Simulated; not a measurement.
## Second-order optical response of HgIBr (model structure)

Aim: the second-order susceptibility of HgIBr (model structure), which has no centre of inversion. The structure is a model built here, which may or may not match a known phase.

Program: an electronic-structure code. Level of theory: DFT, PBE, plane-wave PAW, default files, scalar-relativistic, independent-particle optical response without local fields. Results are calculated unless marked as measured.

## 1. The structure

The cell holds 3 atoms: 1 Hg, 1 I and 1 Br. Cell: a = 4.063 Å, b = 4.063 Å, c = 30.143 Å, α = 90.0°, β = 90.0°, γ = 60.0°. All Cd replaced by Hg in a single layer of CdIBr. Vacuum lies along c. The height across the vacuum is the one that the program set for its solve, not the one typed.

## 2. Relaxation

Spectra hang on bond lengths, so the cell is first brought to its minimum.

This step: DFT, PBE, plane-wave PAW, default files, scalar-relativistic, relaxation.

Contents of input.yaml:

```yaml
crystal:
  lattice:
    - [4.06325299, 0.0, 0.0]
    - [2.03162649, 3.51888031, 0.0]
    - [0.0, 0.0, 19.25888555]
  atoms:
    - { symbol: Hg, position: [0.66666667, 0.66666667, 0.49405266] }
    - { symbol: I, position: [0.33333333, 0.33333333, 0.58233993] }
    - { symbol: Br, position: [0.0, 0.0, 0.41766007] }
  periodic: [true, true, false]
kpoints:
  mp_grid: { grid: [8, 8, 1] }
scf:
  occupations: { method: fermi_dirac, width: 0.05 }
hamiltonian:
  xc: pbe
  pseudopotentials: { kind: paw }
output:
  forces: true
  stress: true
relax:
  f_tol: 0.02
  max_steps: 50
  cell: {}
```

Started as:

```
dft run input.yaml --threads 4 --pin off --max-ram 8192MiB --backend cpu --events-out ev --progress --plain --runs-dir out
```

Numbers of over 12 decimals in the logs are rounded to 6 here.

Log:

```text
[...]
F+E_penalty+E_count = -24110.50246828 eV   max|allowed force component| = 3.738e-3 eV/Å   (the final SCF, on the basis selected at the relaxed cell)
  cell:  # Å, volume = 475.9608 Å³
    - [4.269985, 3.03362446508243e-9, 0]
    - [2.134992, 3.697915, 0]
    - [0, 0, 30.143101]
  atoms:
    - { symbol: Hg, position: [0.666667, 0.666667, 0.315735] }
    - { symbol: I, position: [0.333333, 0.333333, 0.374260] }
    - { symbol: Br, position: [0, -1.2473003674269994e-18, 0.264578] }
[key lines of the parts left out:]
SCF converged after 9 iterations
Free energy (F): -24110.502468 eV
Fermi energy:    -5.586884 eV
P = ½ c Tr σ = -0.0027 N/m
```

The job ended after 15 s (4 threads of Intel Xeon Platinum 8375C at 2.90GHz (Ice Lake), shared host; peak memory 0.84 GiB; 57 s of CPU time).

With the open boundary the program solves in a cell lengthened to 30.1 Å along the normal; volumes below are of that cell.

Step by step:

```csv
step,energy less that of the first step (eV),largest force component (eV/Å),volume (Å³)
1,0.0000,0.9789,430.99
2,-0.1790,0.2387,442.42
3,-0.1956,0.0418,444.73
4,-0.2213,0.0339,459.48
5,-0.2304,0.0146,474.39
6,-0.2305,0.0039,475.96
7*,-0.2316,0.0037,475.96
```

Relaxation steps marked * repeat the geometry before them on a plane-wave basis chosen anew for their cell, so energy and pressure can jump there.

Forces are held to the 6 operations that the run works with; a distortion that breaks them can't arise in this run.

```csv
cell as run,before,after,change
a (Å),4.063,4.270,+5.1 %
b (Å),4.063,4.270,+5.1 %
```

The atoms that moved most (Å, along periodic axes as changes of fractional coordinates times the final cell, across vacuum about the mean position):

```csv
atom,dx,dy,dz,length
Br3,0.000,0.000,-0.068,0.068
I2,0.000,0.000,0.066,0.066
```

The relaxed structure:

```xyz
3
Lattice="4.2700 0.0000 0.0000 2.1350 3.6979 0.0000 0.0000 0.0000 30.1431" Properties=species:S:1:pos:R:3
Hg    4.2700    2.4653    9.5172
I     2.1350    1.2326   11.2814
Br    0.0000    0.0000    7.9752
```

The relaxation ends with a largest force component of 0.0037 eV/Å.

## 3. Ground state and bands

The self-consistent density comes first; it also tells whether there is a gap, which decides the occupations and the need for a Drude term.

This step: DFT, PBE, plane-wave PAW, default files, scalar-relativistic, ground state.

Contents of input.yaml:

```yaml
crystal:
  lattice:
    - [4.2699847239, 3.0e-09, 0.0]
    - [2.1349923593, 3.6979152462, 0.0]
    - [0.0, 0.0, 30.1431011523]
  atoms:
    - { symbol: Hg, position: [0.6666666667, 0.6666666667, 0.3157353287] }
    - { symbol: I, position: [0.3333333333, 0.3333333333, 0.3742598922] }
    - { symbol: Br, position: [0.0, 0.0, 0.2645777357] }
  periodic: [true, true, false]
kpoints:
  mp_grid: { grid: [7, 7, 1] }
  band_path:
    path:
      - [0.0, 0.0, 0.0]
      - [0.0, -0.5, 0.0]
      - [0.33333333, -0.33333333, 0.0]
      - [0.0, 0.0, 0.0]
    npoints: 20
scf:
  occupations: { method: fermi_dirac, width: 0.05 }
  n_extra_bands: 7
hamiltonian:
  xc: pbe
  pseudopotentials: { kind: paw }
output:
  forces: true
  stress: true
  populations: true
  write_bands: true
```

Log:

```text
[...]
Crystal: 3 atoms, lattice volume = 475.961 Å³
Basis set: ecut = 420 eV, 9251 PW (Γ), exchange–correlation on 60×60×432 points (8 copies of the dense FFT grid, shifted against one another)
Bands: 29, of which v1, the nominal top of the filled ones, is band 22 counted from 1 (21 counted from 0)
[...]
k-points: 8 of 49 (time reversal used)
[...]
SCF 1 converged in 7 iterations: F = -24110.502289 eV  dr2 = 6.91e-8
[...]
SCF converged after 7 iterations
Free energy (F): -24110.502289 eV
[...]
Fermi energy:    -5.578337 eV
[...]
```

It took 8.8 s on 4 threads; peak memory 1 GiB.

Read-outs, printed or worked out from the files:

```
free energy                  : -24110.5023 eV
Fermi energy                 : -5.578 eV
gap by band count            : 1.663 eV
electrons                    : 44
symmetry operations          : 6
gap on the path              : 1.651 eV
least direct gap on the path : 1.663 eV
```

There is a gap, 1.65 eV on the path.

## 4. Spectrum

With the density converged, the vertical transitions are summed over the zone.

This step: DFT, PBE, plane-wave PAW, default files, scalar-relativistic, independent-particle optical response without local fields.

input.yaml, the sections that differ from step 3:

```yaml
kpoints:
  mp_grid: { grid: [7, 7, 1] }
scf:
  occupations: { method: fixed }
output:
  optics:
    e_range: [0, 20]
    de: 0.05
    sigma: 0.1
    nscf_kmesh: { grid: [15, 15, 1] }
    bands: { spectra_wanted_up_to: 20 }
# crystal, hamiltonian: as in step 3
```

Log:

```text
[...]
Crystal: 3 atoms, lattice volume = 475.961 Å³
Basis set: ecut = 420 eV, 9251 PW (Γ)
Bands: 27, of which v1, the nominal top of the filled ones, is band 22 counted from 1 (21 counted from 0)
Symmetry: 6 space group operations
[...]
k-points: 8 of 49 (time reversal used)
[...]
SCF iter   1: F=—  HF=-24110.502488 eV  |F-HF|=—  |Δ(HF+E_count)|=         —  Δρ=7.94e-4  dr2=2.87e-2  ethr=1.77e-3  ⟨swp⟩=8.9  Hψ=1185  notcnv=0  defer=25
[...]
SCF iter  11: F=-24110.502322 eV  HF=-24110.502322 eV  |F-HF|=1.24e-10  |Δ(HF+E_count)|=  7.28e-12  Δρ=1.89e-8  dr2=9.59e-12  ethr=1.00e-12  ⟨swp⟩=24.6  Hψ=1537  notcnv=0
SCF 1 converged in 11 iterations: F = -24110.502322 eV  dr2 = 9.59e-12
[...]
NSCF: frozen V_eff on 27 k-points
[...]
output.optics: what the bands over the 145 summed would add to eps1, eps2 and the energy-loss function is held between a lower and an upper bound (5 Lanczos steps). eps1, eps2 and their loss function (loss_summed_bands) are given on every row as the summed bands alone make them. Along an axis, on a row where the two bounds hold the loss function to about 1 % of the greater of itself and 0.5 % of |1/eps|, its cell (loss_completed) is given, with the completed eps1 and eps2 that it is formed of (a cell that is left empty reads nan in the table and null in the record). The two bounds hold it so along every axis on all 401 rows up to 20.000 eV. [rest of the remark cut]
SCF converged after 11 iterations
Free energy (F): -24110.502322 eV
[...]
Internal energy: -24110.502322 eV  (E = F + TS)
E sigma→0 (E₀):  -24110.502322 eV
Fermi energy:    -6.412112 eV
[...]
--- Band table (eV; the first three rows and the last of 8) ---
  k-point 0: bands = [... 18 lower, -7.3831, -7.3831, -6.4121, -6.4121, -4.7493, -1.8658 (-1.8658°), -0.6150 (-0.6211°), -0.1139, ... 1 higher]
  k-point 1: bands = [... 18 lower, -7.5055, -7.4150, -6.9607, -6.4894, -4.3932, -1.3107 (-1.3107°), -0.6769 (-0.6778°), -0.1519, ... 1 higher]
  k-point 2: bands = [... 18 lower, -7.8132, -7.8103, -7.0975, -6.6046, -4.3420, -1.2446 (-1.2446°), -0.0399 (-0.0406°), 0.4595, ... 1 higher]
  k-point 7: bands = [... 18 lower, -8.6699, -8.2499, -7.1760, -6.8749, -4.2823, -0.2802, 0.1517, 0.9779, ... 1 higher]
  ° read free of the cell's end (the report's vacuum.weakly_bound_levels)
```

Run time: 87 s. Hardware: 4 threads; peak memory 2.1 GiB.

In the SCF lines HF is the Harris–Foulkes energy and dr2 the Hartree energy of the density residual, in eV; the loop may stop once dr2 is under the threshold and the program's other checks hold. Hψ counts applications of the Hamiltonian.

Numbers from this step:

- static polarisability along x: 3.055 Å
- onset (0.5 % absorbance, or the direct gap if higher): 1.727 eV
- strongest absorbance peak: 3.439 eV
- peak absorbance: 18.35 %
- least direct gap on the mesh: 1.663 eV
- bands summed: 145
- spectra valid up to: 28.04 eV
- program's estimate of the k-sum error in Im epsilon: 0.08 %
- electrons in the f-sum: 29.44

The absorbance of the free sheet, E ∥ x or y has structure finer than the step of the table below, so its rows give means over 0.5 eV, whole bins alone (the curve runs from 0 to 20 eV). Peaks (eV: height): 3.45: 18.3, 4.55: 8.94, 5.45: 16.2, 7.20: 12.8, 7.55: 12.4, 9.30: 12.7, 10.85: 9.45.

Table of absorbance of the free sheet, E ∥ x or y by photon energy; means over each step:

```csv
photon energy (eV),"absorbance of the free sheet, E ∥ x or y (%)"
1.0,0
1.5,0.113
2.0,1.26
2.5,2.41
3.0,3.79
3.5,12.9
4.0,7.32
4.5,6.77
5.0,3.20
5.5,12.2
6.0,7.23
6.5,8.22
7.0,11.5
7.5,10.8
8.0,8.51
8.5,5.95
9.0,8.97
9.5,10.1
10.0,7.61
10.5,6.77
11.0,7.85
11.5,5.64
12.0,5.87
12.5,6.82
13.0,5.90
13.5,5.71
14.0,4.60
14.5,4.04
15.0,3.30
15.5,3.88
16.0,3.87
16.5,3.83
17.0,4.16
17.5,4.54
18.0,4.09
18.5,3.85
19.0,3.65
19.5,3.13
```

## 5. Second-order susceptibility

The static χ(2) follows from first-order wave functions by the 2n+1 theorem, local fields included.

This step: DFT, PBE, plane-wave PAW, default files, scalar-relativistic, static second-order response by perturbation theory.

Changes to input.yaml since step 4:

```diff
@@ -17,8 +17,3 @@
   pseudopotentials: { kind: paw }
-output:
-  optics:
-    e_range: [0, 20]
-    de: 0.05
-    sigma: 0.1
-    nscf_kmesh: { grid: [15, 15, 1] }
-    bands: { spectra_wanted_up_to: 20 }
+dielectric:
+  raman: true
```

Log:

```text
[...]
Crystal: 3 atoms, lattice volume = 475.961 Å³
Basis set: ecut = 420 eV, 9251 PW (Γ), exchange–correlation on 60×60×432 points (8 copies of the dense FFT grid, shifted against one another)
Bands: 27, of which v1, the nominal top of the filled ones, is band 22 counted from 1 (21 counted from 0)
[...]
k-points: 16 of 49 (irreducible under 2 space group operations, time reversal used)
[...]
SCF 1 converged in 9 iterations: F = -24110.502289 eV  dr2 = 8.26e-11
[...]
DFPT response loops at Γ: preconditioner auto → none (the input reference at scf.mixing.eps_inf says where Resta's filter doesn't serve); β = 0.50; Broyden in place of MSR1
[...]
Bands: 23, of which v1, the nominal top of the filled ones, is band 22 counted from 1 (21 counted from 0)
k-points: 105 of 392 (irreducible under 2 space group operations, time reversal used)
[...]
SCF 1 converged in 7 iterations: F = -24110.492029 eV  dr2 = 1.85e-11
[...]
SCF converged after 9 iterations
Free energy (F): -24110.502289 eV
[...]
Fermi energy:    -6.412128 eV
[...]
ε∞ (high-frequency dielectric tensor):
[...]
α∞ (the layer's polarisability for a field applied outside it; Å, Gaussian; ε∞ is over the cell's 30.143 Å):
[...]
solved inside a basis spanned on kpoints, on 14×14×2 k-points: ε∞ is read to err by 6.2e-3, Z* by 2.3e-2 e (field_mesh: kpoints solves on kpoints); Z* is corrected for what the basis lacks
[...]
```

The job ended after 13 min (4 threads; peak memory 3.1 GiB; 41 min of CPU time).

This step gave:

| Item | Value |
| --- | --- |
| largest chi(2) component at low energy | 20.68 nm pm/V |

Static second-order susceptibility; symmetry ties some of these components together, cell value times cell height. Chi2, by row:

```csv
component,χ(2) (nm·pm/V)
xxy,-20.68
xxz,1.38
yyy,20.68
yyz,1.38
zzz,-0.15
```

## 6. Outcome

```yaml
gap_on_the_path: 1.65 eV
least_direct_gap_on_the_path: 1.66 eV
static_polarisability_along_x: 3.06 Å
onset_0p5_absorbance_or_the_direct_gap_if_higher: 1.73 eV
strongest_absorbance_peak: 3.44 eV
peak_absorbance: 18.3 %
largest_chi_2_component_at_low_energy_second_order_susceptibility: 20.7 nm pm/V
```

**Reading.** The largest component at low energy is 20.7 nm pm/V. In the base spectrum excitons and phonon-assisted transitions are missing, and so are local fields; PBE gaps are as a rule too small, which pulls the onset down and the polarisability up, while the missing spin-orbit coupling works the other way with such heavy atoms. In the base run ε includes the program's bounded estimate of what the bands above those summed add. Spin-orbit coupling is left out although heavy atoms are present. In the base run the cell is 30.1 Å high, and the in-plane polarisability is (ε − 1) times that height over 4π; a run in another cell uses its own height.

[Logs are printed without paths, hosts, clocks, repeated set-up lines and the standing remarks that a program may print on its own settings, such as how far it seeks lower states.]

[Hosts, paths, dates, database ids (printed as entryN), source tags and the programs' standing remarks are cut or masked in the printed files.]
